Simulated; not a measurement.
# ZnCdSe2: band edges against volume, part 3 of 4

How does the volume move the gap of ZnCdSe2? The cell was relaxed beforehand at this level; its volume lies 5.9 % under that of the starting entry.

DFT PBEsol, scalar-relativistic, plane waves, PAW.

So far, gap on the ground-state mesh (eV): step 2 (tight relaxation) 0.629; step 5 (curvature at the band edges, V/V0 1.06) 0.505; step 8 (curvature at the band edges, V/V0 1.03) 0.566.

### Step 9. Another volume, V/V0 0.97

The next volume of the series.

The cell differs from the one that the last finished run ended in (a 7.279 → 7.143 Å, b 7.279 → 7.143 Å, c 7.279 → 7.143 Å).

input.yaml reads:

```yaml
crystal:
  lattice:
    - [2.0437970217, 1.1799867606, 6.7416845498]
    - [-2.0437970217, 1.1799867606, 6.7416845498]
    - [0.0, -2.3599735213, 6.7416845498]
  atoms:
    - { symbol: Zn, position: [0.5005948249, 0.5005948249, 0.5005948249] }
    - { symbol: Cd, position: [0.9981002981, 0.9981002981, 0.9981002981] }
    - { symbol: Se, position: [0.8697771916, 0.8697771916, 0.8697771916] }
    - { symbol: Se, position: [0.3815276853, 0.3815276853, 0.3815276853] }
kpoints:
  mp_grid: { grid: [12, 12, 12] }
hamiltonian:
  xc: pbesol
scf:
  occupations: { method: gaussian, width: 0.02 }
output:
  forces: true
  stress: true
  eigenvalues: true
relax:
  adjacent_minimum: "off"
  f_tol: 0.001
  max_steps: 60
  cell: { stress_tol: 0.02, fix: [volume] }
```

Launch:

```console
$ dft run input.yaml --threads 4 --pin off --max-ram 8192MiB --backend cpu --events-out ev --progress --plain --runs-dir out
```

Numbers of over 12 decimals in the logs are rounded to 6 here.

Output:

```text
[...]
Crystal: 4 atoms, lattice volume = 97.552 Å³
Basis set: ecut = 420 eV, 1901 PW (Γ), FFT grids on a1−a3, a2−a3, a3, exchange–correlation on 60×60×96 points (8 copies of the dense FFT grid, shifted against one another)
Bands: 39, of which v1, the nominal top of the filled ones, is band 32 counted from 1 (31 counted from 0)
Symmetry: 6 space group operations
[...]
cell:  # Å, volume = 97.5516 Å³
    - [2.042146, 1.179034, 6.752589]
    - [-2.042146, 1.179034, 6.752589]
    - [2.7229346985990067e-19, -2.358067, 6.752589]
  atoms:
    - { symbol: Zn, position: [0.500812, 0.500812, 0.500812] }
    - { symbol: Cd, position: [0.997727, 0.997727, 0.997727] }
    - { symbol: Se, position: [0.869657, 0.869657, 0.869657] }
    - { symbol: Se, position: [0.381804, 0.381804, 0.381804] }
[key lines of the parts left out:]
SCF converged after 5 iterations
Free energy (F): -22315.750531 eV
Fermi energy:    8.093913 eV
P = ⅓ Tr σ = 1.8495 GPa (18.495 kbar)
```

Elapsed: 61 s, on 4 threads of Intel Xeon Platinum 8559C (Emerald Rapids), shared host; peak memory 0.94 GiB.

Step by step:

```csv
step,energy less that of the first step (eV),largest force component (eV/Å),pressure (GPa),volume (Å³)
1,0.0000,0.0435,1.90,97.55
2,-0.0004,0.0126,1.85,97.55
3,-0.0004,0.0021,1.85,97.55
4,-0.0004,0.0003,1.85,97.55
5*,-0.0004,0.0003,1.85,97.55
```

Relaxation steps marked * repeat the geometry before them on a plane-wave basis chosen anew for their cell, so energy and pressure can jump there.

The run keeps the 6 symmetry operations that it works with, so distortions that break them were not tested.

```csv
"conventional cell, symmetrised",before,after,change
a (Å),4.088,4.084,-0.1 %
b (Å),4.088,4.084,-0.1 %
c (Å),20.225,20.258,+0.2 %
volume (Å³/atom),24.39,24.39,-0.0 %
```

Final coordinates:

```xyz
4
Lattice="2.0421 1.1790 6.7526 -2.0421 1.1790 6.7526 0.0000 -2.3581 6.7526" Properties=species:S:1:pos:R:3 pbc="T T T"
Zn    0.0000    0.0000   10.1453
Cd    0.0000    0.0000   20.2117
Se    0.0000    0.0000   17.6173
Se    0.0000    0.0000    7.7345
```

The cell shrank by 0.0 % in volume. First to last step the energy falls by 0.000 eV, across changes of basis; the largest move, 0.008 Å, is that of Cd2.

### Step 10. Bands over the whole zone, V/V0 0.97

input.yaml reads:

```yaml
crystal:
  lattice:
    - [2.0421461457, 1.1790336269, 6.7525889447]
    - [-2.0421461457, 1.1790336269, 6.7525889447]
    - [0.0, -2.3580672539, 6.7525889447]
  atoms:
    - { symbol: Zn, position: [0.5008123689, 0.5008123689, 0.5008123689] }
    - { symbol: Cd, position: [0.9977267001, 0.9977267001, 0.9977267001] }
    - { symbol: Se, position: [0.8696570317, 0.8696570317, 0.8696570317] }
    - { symbol: Se, position: [0.3818038992, 0.3818038992, 0.3818038992] }
kpoints:
  mp_grid: { grid: [12, 12, 12] }
  band_path:
    path:
      - [[0.0, 0.0, 0.0], [-0.5, -0.5, -0.5], [-0.5, -0.1869912, -0.8130088]]
      - [[-0.1869912, 0.1869912, -0.5], [0.0, 0.0, -0.5], [0.0, 0.0, 0.0], [0.0, 0.3434956, -0.3434956]]
      - [[-0.3434956, 0.0, -0.6565044], [-0.5, 0.0, -0.5], [0.0, 0.0, 0.0]]
    npoints: 8
hamiltonian:
  xc: pbesol
scf:
  occupations: { method: gaussian, width: 0.01 }
  n_extra_bands: 10
output:
  eigenvalues: true
  boltztrap: { nscf_kmesh: [12, 12, 12] }
checkpoint:
  read: start.run
  write: ck
  compress: false
  write_wavefunctions: false
  write_every: 100000
```

Output:

```text
[...]
Crystal: 4 atoms, lattice volume = 97.552 Å³
Basis set: ecut = 420 eV, 1901 PW (Γ), FFT grids on a1−a3, a2−a3, a3
Bands: 42, of which v1, the nominal top of the filled ones, is band 32 counted from 1 (31 counted from 0)
Symmetry: 6 space group operations
[...]
k-points: 189 of 1728 (time reversal used)
[...]
--- Band table (eV; the first three rows and the last of 189) ---
  k-point 0: bands = [... 28 lower, 6.6877, 7.5258, 7.7468, 7.7468, 8.4406, 10.1928, 13.3196, 13.3422, ... 6 higher]
  k-point 1: bands = [... 28 lower, 6.6142, 7.0904, 7.4977, 7.6400, 9.0847, 10.5495, 13.1294, 13.4712, ... 6 higher]
  k-point 2: bands = [... 28 lower, 6.1780, 6.4255, 7.2813, 7.3675, 9.9171, 11.2136, 12.7879, 13.3632, ... 6 higher]
  k-point 188: bands = [... 28 lower, 6.8862, 6.8862, 7.4704, 7.4704, 9.7573, 10.5872, 12.9762, 13.6507, ... 6 higher]
[key lines of the parts left out:]
SCF converged after 3 iterations
Free energy (F): -22315.750562 eV
Fermi energy:    8.093769 eV
```

The job ended after 21 s (4 threads; peak memory 0.87 GiB; 82 s of CPU time).

The electronic bands at the labelled points (eV, zero at the Fermi level of the run; v1 is the highest filled band, c1 the lowest empty one):

```csv
point,v4,v3,v2,v1,c1,c2,c3,c4
Γ,-1.41,-0.57,-0.35,-0.35,0.35,2.10,5.23,5.25
halfway,-1.32,-1.32,-0.47,-0.47,1.28,2.23,4.99,5.41
T,-1.21,-1.21,-0.62,-0.62,1.66,2.49,4.88,5.56
halfway,-2.48,-2.27,-1.69,-1.37,3.11,3.58,4.19,4.60
H2,-3.48,-3.08,-2.14,-2.03,3.29,3.48,5.00,5.50
jump to H0,-3.48,-3.08,-2.14,-2.03,3.29,3.48,5.00,5.50
halfway,-3.35,-3.07,-2.37,-2.00,4.12,4.19,4.63,5.04
L,-2.94,-2.81,-2.31,-1.67,2.81,3.64,4.56,5.10
halfway,-2.80,-1.90,-1.20,-1.06,2.50,3.42,4.46,5.39
Γ,-1.41,-0.57,-0.35,-0.35,0.35,2.10,5.23,5.25
halfway,-3.10,-2.43,-1.80,-0.85,2.78,4.24,4.80,5.11
S0,-3.59,-3.03,-2.23,-2.01,3.17,4.03,4.66,5.48
jump to S2,-3.59,-3.03,-2.23,-2.01,3.17,4.03,4.66,5.48
halfway,-3.18,-2.48,-2.00,-1.58,2.64,2.84,3.88,5.19
F,-2.67,-2.63,-1.38,-1.19,1.86,2.39,3.07,5.86
halfway,-2.74,-2.09,-0.96,-0.80,1.95,3.26,4.84,5.65
Γ,-1.41,-0.57,-0.35,-0.35,0.35,2.10,5.23,5.25
```

On this path the gap is direct, 0.69 eV, with the valence top at Γ and the conduction bottom at Γ.

### Step 11. Effective masses, V/V0 0.97

input.yaml, the sections that differ from step 10:

```yaml
kpoints:
  mp_grid: { grid: [12, 12, 12] }
output:
  eigenvalues: true
  eigenstates:
    kpoints:
      - [0.0, 0.0, 0.0]
      - [0.002600141, -0.002600141, 0.0]
      - [0.001501192, 0.001501192, -0.003002384]
      - [0.008597663, 0.008597663, 0.008597663]
      - [0.002900081, -0.000777074, -0.002123006]
      - [0.000777074, -0.002900081, 0.002123006]
      - [0.007918043, 0.004240889, 0.006079466]
      - [-0.004240889, -0.007918043, -0.006079466]
      [... 98 more points cut here ...]
# crystal, hamiltonian, scf, checkpoint: as in step 10
```

Output:

```text
[...]
Crystal: 4 atoms, lattice volume = 97.552 Å³
Basis set: ecut = 420 eV, 1901 PW (Γ), FFT grids on a1−a3, a2−a3, a3
Bands: 42, of which v1, the nominal top of the filled ones, is band 32 counted from 1 (31 counted from 0)
Symmetry: 6 space group operations
[...]
k-points: 189 of 1728 (time reversal used)
[...]
--- Band table (eV; the first three rows and the last of 189) ---
  k-point 0: bands = [... 28 lower, 6.6877, 7.5258, 7.7468, 7.7468, 8.4406, 10.1928, 13.3196, 13.3422, ... 6 higher]
  k-point 1: bands = [... 28 lower, 6.6142, 7.0904, 7.4977, 7.6400, 9.0847, 10.5495, 13.1294, 13.4712, ... 6 higher]
  k-point 2: bands = [... 28 lower, 6.1780, 6.4255, 7.2813, 7.3675, 9.9171, 11.2136, 12.7879, 13.3632, ... 6 higher]
  k-point 188: bands = [... 28 lower, 6.8862, 6.8862, 7.4704, 7.4704, 9.7573, 10.5872, 12.9762, 13.6507, ... 6 higher]
[key lines of the parts left out:]
SCF converged after 3 iterations
Free energy (F): -22315.750562 eV
Fermi energy:    8.093769 eV
```

The job ended after 16 s (4 threads; peak memory 0.87 GiB).

At V/V0 = 0.97 the gap is 0.69 eV, from Γ to Γ, against 0.57 eV (Γ to Γ) at 1.03.

### Step 12. Another volume, V/V0 0.94

The next volume of the series.

The cell differs from the one that the last finished run ended in (a 7.152 → 7.068 Å, b 7.152 → 7.068 Å, c 7.152 → 7.068 Å).

input.yaml reads:

```yaml
crystal:
  lattice:
    - [2.0225059211, 1.167694338, 6.6714535618]
    - [-2.0225059211, 1.167694338, 6.6714535618]
    - [0.0, -2.335388676, 6.6714535617]
  atoms:
    - { symbol: Zn, position: [0.5005948249, 0.5005948249, 0.5005948249] }
    - { symbol: Cd, position: [0.9981002981, 0.9981002981, 0.9981002981] }
    - { symbol: Se, position: [0.8697771916, 0.8697771916, 0.8697771916] }
    - { symbol: Se, position: [0.3815276853, 0.3815276853, 0.3815276853] }
kpoints:
  mp_grid: { grid: [12, 12, 12] }
hamiltonian:
  xc: pbesol
scf:
  occupations: { method: gaussian, width: 0.02 }
output:
  forces: true
  stress: true
  eigenvalues: true
relax:
  adjacent_minimum: "off"
  f_tol: 0.001
  max_steps: 60
  cell: { stress_tol: 0.02, fix: [volume] }
```

Output:

```text
[...]
Crystal: 4 atoms, lattice volume = 94.535 Å³
Basis set: ecut = 420 eV, 1853 PW (Γ), FFT grids on a1−a3, a2−a3, a3, exchange–correlation on 60×60×96 points (8 copies of the dense FFT grid, shifted against one another)
Bands: 39, of which v1, the nominal top of the filled ones, is band 32 counted from 1 (31 counted from 0)
Symmetry: 6 space group operations
[...]
--- Relaxed structure (5 steps of the walk, 5 accepted, 1 SCFs on fresh bases) ---
[...]
cell:  # Å, volume = 94.5346 Å³
    - [2.018957, 1.165645, 6.694929]
    - [-2.018957, 1.165645, 6.694929]
    - [0, -2.331291, 6.694929]
  atoms:
    - { symbol: Zn, position: [0.501027, 0.501027, 0.501027] }
    - { symbol: Cd, position: [0.997317, 0.997317, 0.997317] }
    - { symbol: Se, position: [0.869540, 0.869540, 0.869540] }
    - { symbol: Se, position: [0.382116, 0.382116, 0.382116] }
[key lines of the parts left out:]
SCF converged after 7 iterations
Free energy (F): -22315.695707 eV
Fermi energy:    8.615740 eV
P = ⅓ Tr σ = 4.0335 GPa (40.335 kbar)
```

It took 68 s on 4 threads; peak memory 0.91 GiB; 4.4 min of CPU time.

Step by step:

```csv
step,energy less that of the first step (eV),largest force component (eV/Å),pressure (GPa),volume (Å³)
1,0.0000,0.0929,4.14,94.53
2,-0.0018,0.0224,4.05,94.53
3,-0.0019,0.0030,4.03,94.53
4,-0.0019,0.0012,4.03,94.53
5,-0.0019,0.0002,4.03,94.53
6*,-0.0019,0.0003,4.03,94.53
```

Relaxation steps marked * repeat the geometry before them on a plane-wave basis chosen anew for their cell, so energy and pressure can jump there.

The run keeps the 6 symmetry operations that it works with, so distortions that break them were not tested.

```csv
"conventional cell, symmetrised",before,after,change
a (Å),4.045,4.038,-0.2 %
b (Å),4.045,4.038,-0.2 %
c (Å),20.014,20.085,+0.4 %
volume (Å³/atom),23.63,23.63,+0.0 %
```

The atoms that moved most (Å, as changes of fractional coordinates times the final cell):

```csv
atom,dx,dy,dz,length
Cd2,0.000,0.000,-0.016,0.016
Se4,0.000,0.000,0.012,0.012
Zn1,0.000,0.000,0.009,0.009
```

The relaxed structure:

```cif
data_structure
_symmetry_space_group_name_H-M 'P 1'
_symmetry_Int_Tables_number 1
_cell_length_a 7.0892
_cell_length_b 7.0892
_cell_length_c 7.0892
_cell_angle_alpha 33.093
_cell_angle_beta 33.093
_cell_angle_gamma 33.093
_cell_volume 94.53
loop_
_atom_site_label
_atom_site_type_symbol
_atom_site_fract_x
_atom_site_fract_y
_atom_site_fract_z
_atom_site_occupancy
Zn1 Zn 0.50103 0.50103 0.50103 1
Cd2 Cd 0.99732 0.99732 0.99732 1
Se3 Se 0.86954 0.86954 0.86954 1
Se4 Se 0.38212 0.38212 0.38212 1
```

The relaxation ends with a largest force component of 2.6e-4 eV/Å.

### Step 13. Bands over the whole zone, V/V0 0.94

input.yaml reads:

```yaml
crystal:
  lattice:
    - [2.0189569534, 1.1656453404, 6.6949286368]
    - [-2.0189569534, 1.1656453404, 6.6949286368]
    - [0.0, -2.3312906812, 6.6949286367]
  atoms:
    - { symbol: Zn, position: [0.5010270584, 0.5010270584, 0.5010270584] }
    - { symbol: Cd, position: [0.9973170827, 0.9973170827, 0.9973170827] }
    - { symbol: Se, position: [0.8695395554, 0.8695395554, 0.8695395554] }
    - { symbol: Se, position: [0.3821163034, 0.3821163034, 0.3821163034] }
kpoints:
  mp_grid: { grid: [12, 12, 12] }
  band_path:
    path:
      - [[0.0, 0.0, 0.0], [-0.5, -0.5, -0.5], [-0.5, -0.18687589, -0.81312411]]
      - [[-0.18687589, 0.18687589, -0.5], [0.0, 0.0, -0.5], [0.0, 0.0, 0.0], [0.0, 0.34343795, -0.34343795]]
      - [[-0.34343795, 0.0, -0.65656205], [-0.5, 0.0, -0.5], [0.0, 0.0, 0.0]]
    npoints: 8
hamiltonian:
  xc: pbesol
scf:
  occupations: { method: gaussian, width: 0.01 }
  n_extra_bands: 10
output:
  eigenvalues: true
  boltztrap: { nscf_kmesh: [12, 12, 12] }
checkpoint:
  read: start.run
  write: ck
  compress: false
  write_wavefunctions: false
  write_every: 100000
```

Output:

```text
[...]
Crystal: 4 atoms, lattice volume = 94.535 Å³
Basis set: ecut = 420 eV, 1865 PW (Γ), FFT grids on a1−a3, a2−a3, a3
Bands: 42, of which v1, the nominal top of the filled ones, is band 32 counted from 1 (31 counted from 0)
Symmetry: 6 space group operations
[...]
k-points: 189 of 1728 (time reversal used)
[...]
--- Band table (eV; the first three rows and the last of 189) ---
  k-point 0: bands = [... 28 lower, 7.1066, 7.9820, 8.2350, 8.2350, 8.9961, 10.7305, 13.7668, 13.8013, ... 6 higher]
  k-point 1: bands = [... 28 lower, 7.0282, 7.5737, 7.9578, 8.1225, 9.6336, 11.0946, 13.5843, 13.9301, ... 6 higher]
  k-point 2: bands = [... 28 lower, 6.6347, 6.8271, 7.7329, 7.8364, 10.4691, 11.7592, 13.2515, 13.8357, ... 6 higher]
  k-point 188: bands = [... 28 lower, 7.3102, 7.3102, 7.9479, 7.9479, 10.2865, 11.1592, 13.4553, 14.1096, ... 6 higher]
[key lines of the parts left out:]
SCF converged after 3 iterations
Free energy (F): -22315.695743 eV
Fermi energy:    8.615609 eV
```

Run time: 20 s. Hardware: 4 threads; peak memory 0.86 GiB; 79 s of CPU time.

The electronic bands at the labelled points (eV, zero at the Fermi level of the run; v1 is the highest filled band, c1 the lowest empty one):

```csv
point,v4,v3,v2,v1,c1,c2,c3,c4
Γ,-1.51,-0.63,-0.38,-0.38,0.38,2.12,5.15,5.19
halfway,-1.42,-1.42,-0.51,-0.51,1.30,2.25,4.93,5.34
T,-1.30,-1.30,-0.67,-0.67,1.67,2.54,4.84,5.49
halfway,-2.65,-2.41,-1.81,-1.45,3.08,3.64,4.13,4.61
H2,-3.69,-3.24,-2.28,-2.17,3.23,3.42,5.02,5.53
jump to H0,-3.69,-3.24,-2.28,-2.17,3.23,3.42,5.02,5.53
halfway,-3.56,-3.24,-2.53,-2.13,4.14,4.22,4.56,5.02
L,-3.12,-2.98,-2.47,-1.76,2.74,3.63,4.56,5.10
halfway,-2.90,-2.04,-1.29,-1.13,2.52,3.41,4.41,5.40
Γ,-1.51,-0.63,-0.38,-0.38,0.38,2.12,5.15,5.19
halfway,-3.25,-2.60,-1.91,-0.92,2.82,4.28,4.74,5.08
S0,-3.81,-3.19,-2.37,-2.15,3.10,4.05,4.59,5.53
jump to S2,-3.81,-3.19,-2.37,-2.15,3.10,4.05,4.59,5.53
halfway,-3.38,-2.64,-2.11,-1.70,2.55,2.82,3.86,5.10
F,-2.84,-2.80,-1.48,-1.27,1.83,2.28,3.02,5.80
halfway,-2.88,-2.23,-1.04,-0.86,1.95,3.23,4.85,5.66
Γ,-1.51,-0.63,-0.38,-0.38,0.38,2.12,5.15,5.19
```

On this path the gap is direct, 0.76 eV, with the valence top at Γ and the conduction bottom at Γ.

### Step 14. Effective masses, V/V0 0.94

input.yaml, the sections that differ from step 13:

```yaml
kpoints:
  mp_grid: { grid: [12, 12, 12] }
output:
  eigenvalues: true
  eigenstates:
    kpoints:
      - [0.0, 0.0, 0.0]
      - [0.002570616, -0.002570616, 0.0]
      - [0.001484146, 0.001484146, -0.002968291]
      - [0.008524248, 0.008524248, 0.008524248]
      - [0.002867149, -0.00076825, -0.002098899]
      - [0.00076825, -0.002867149, 0.002098899]
      - [0.007845253, 0.004209854, 0.006027553]
      - [-0.004209854, -0.007845253, -0.006027553]
      [... 98 more points cut here ...]
# crystal, hamiltonian, scf, checkpoint: as in step 13
```

Output:

```text
[...]
Crystal: 4 atoms, lattice volume = 94.535 Å³
Basis set: ecut = 420 eV, 1865 PW (Γ), FFT grids on a1−a3, a2−a3, a3
Bands: 42, of which v1, the nominal top of the filled ones, is band 32 counted from 1 (31 counted from 0)
Symmetry: 6 space group operations
[...]
k-points: 189 of 1728 (time reversal used)
[...]
--- Band table (eV; the first three rows and the last of 189) ---
  k-point 0: bands = [... 28 lower, 7.1066, 7.9820, 8.2350, 8.2350, 8.9961, 10.7305, 13.7668, 13.8013, ... 6 higher]
  k-point 1: bands = [... 28 lower, 7.0282, 7.5737, 7.9578, 8.1225, 9.6336, 11.0946, 13.5843, 13.9301, ... 6 higher]
  k-point 2: bands = [... 28 lower, 6.6347, 6.8271, 7.7329, 7.8364, 10.4691, 11.7592, 13.2515, 13.8357, ... 6 higher]
  k-point 188: bands = [... 28 lower, 7.3102, 7.3102, 7.9479, 7.9479, 10.2865, 11.1592, 13.4553, 14.1096, ... 6 higher]
[key lines of the parts left out:]
SCF converged after 3 iterations
Free energy (F): -22315.695743 eV
Fermi energy:    8.615609 eV
```

The job ended after 15 s (4 threads; peak memory 0.85 GiB; 59 s of CPU time).

Principal masses from central differences at 0.008 and 0.03 1/Å; none where several bands meet, where no mass tensor could be fitted or where the gap at the point is too small for a parabola. Band extrema:

```csv
band,point,k1,k2,k3,valleys in the zone,degeneracy,E - E_VBM (eV),direct gap there (eV),m1 (m_e),m2 (m_e),m3 (m_e),DOS mass of one valley (m_e),conductivity mass (m_e),non-parabolicity (1/eV)
conduction,Γ,0,0,0,1,1,0.7611,0.7611,0.0742,0.0742,0.0852,0.0777,0.0775,1.2
valence,Γ,0,0,0,1,2,0,0.7611,-,-,-,-,-,-
```

At V/V0 = 0.94 the gap is 0.76 eV, from Γ to Γ, against 0.69 eV (Γ to Γ) at 0.97.

### Step 15. Another volume, V/V0 0.9

The next volume of the series.

The cell differs from the one that the last finished run ended in (a 7.089 → 6.967 Å, b 7.089 → 6.967 Å, c 7.089 → 6.967 Å).

input.yaml reads:

```yaml
crystal:
  lattice:
    - [1.9934010699, 1.1508906443, 6.5754480759]
    - [-1.9934010699, 1.1508906443, 6.5754480759]
    - [0.0, -2.3017812886, 6.5754480759]
  atoms:
    - { symbol: Zn, position: [0.5005948249, 0.5005948249, 0.5005948249] }
    - { symbol: Cd, position: [0.9981002981, 0.9981002981, 0.9981002981] }
    - { symbol: Se, position: [0.8697771916, 0.8697771916, 0.8697771916] }
    - { symbol: Se, position: [0.3815276853, 0.3815276853, 0.3815276853] }
kpoints:
  mp_grid: { grid: [12, 12, 12] }
hamiltonian:
  xc: pbesol
scf:
  occupations: { method: gaussian, width: 0.02 }
output:
  forces: true
  stress: true
  eigenvalues: true
relax:
  adjacent_minimum: "off"
  f_tol: 0.001
  max_steps: 60
  cell: { stress_tol: 0.02, fix: [volume] }
```

Output:

```text
[...]
Crystal: 4 atoms, lattice volume = 90.512 Å³
Basis set: ecut = 420 eV, 1779 PW (Γ), FFT grids on a1−a3, a2−a3, a3, exchange–correlation on 54×54×96 points (8 copies of the dense FFT grid, shifted against one another)
Bands: 39, of which v1, the nominal top of the filled ones, is band 32 counted from 1 (31 counted from 0)
Symmetry: 6 space group operations
[...]
--- Relaxed structure (6 steps of the walk, 6 accepted, 1 SCFs on fresh bases) ---
[...]
cell:  # Å, volume = 90.5118 Å³
    - [1.986644, 1.146990, 6.620251]
    - [-1.986644, 1.146990, 6.620251]
    - [0, -2.293979, 6.620251]
  atoms:
    - { symbol: Zn, position: [0.501275, 0.501275, 0.501275] }
    - { symbol: Cd, position: [0.996702, 0.996702, 0.996702] }
    - { symbol: Se, position: [0.869414, 0.869414, 0.869414] }
    - { symbol: Se, position: [0.382609, 0.382609, 0.382609] }
[key lines of the parts left out:]
SCF converged after 7 iterations
Free energy (F): -22315.551621 eV
Fermi energy:    9.368214 eV
P = ⅓ Tr σ = 7.5758 GPa (75.758 kbar)
```

Run time: 79 s. Hardware: 4 threads; peak memory 0.89 GiB; 5.1 min of CPU time.

The relaxation ends with a largest force component of 2.0e-5 eV/Å.

(Part 3 of 4 ends here.)

[Launcher and loader lines and one remark on files are left out of these logs.]

[Logs are printed without paths, hosts, clocks, repeated set-up lines and the standing remarks that a program may print on its own settings, such as how far it seeks lower states.]

[Hosts, paths, dates, database ids (printed as entryN), source tags and the programs' standing remarks are cut or masked in the printed files.]
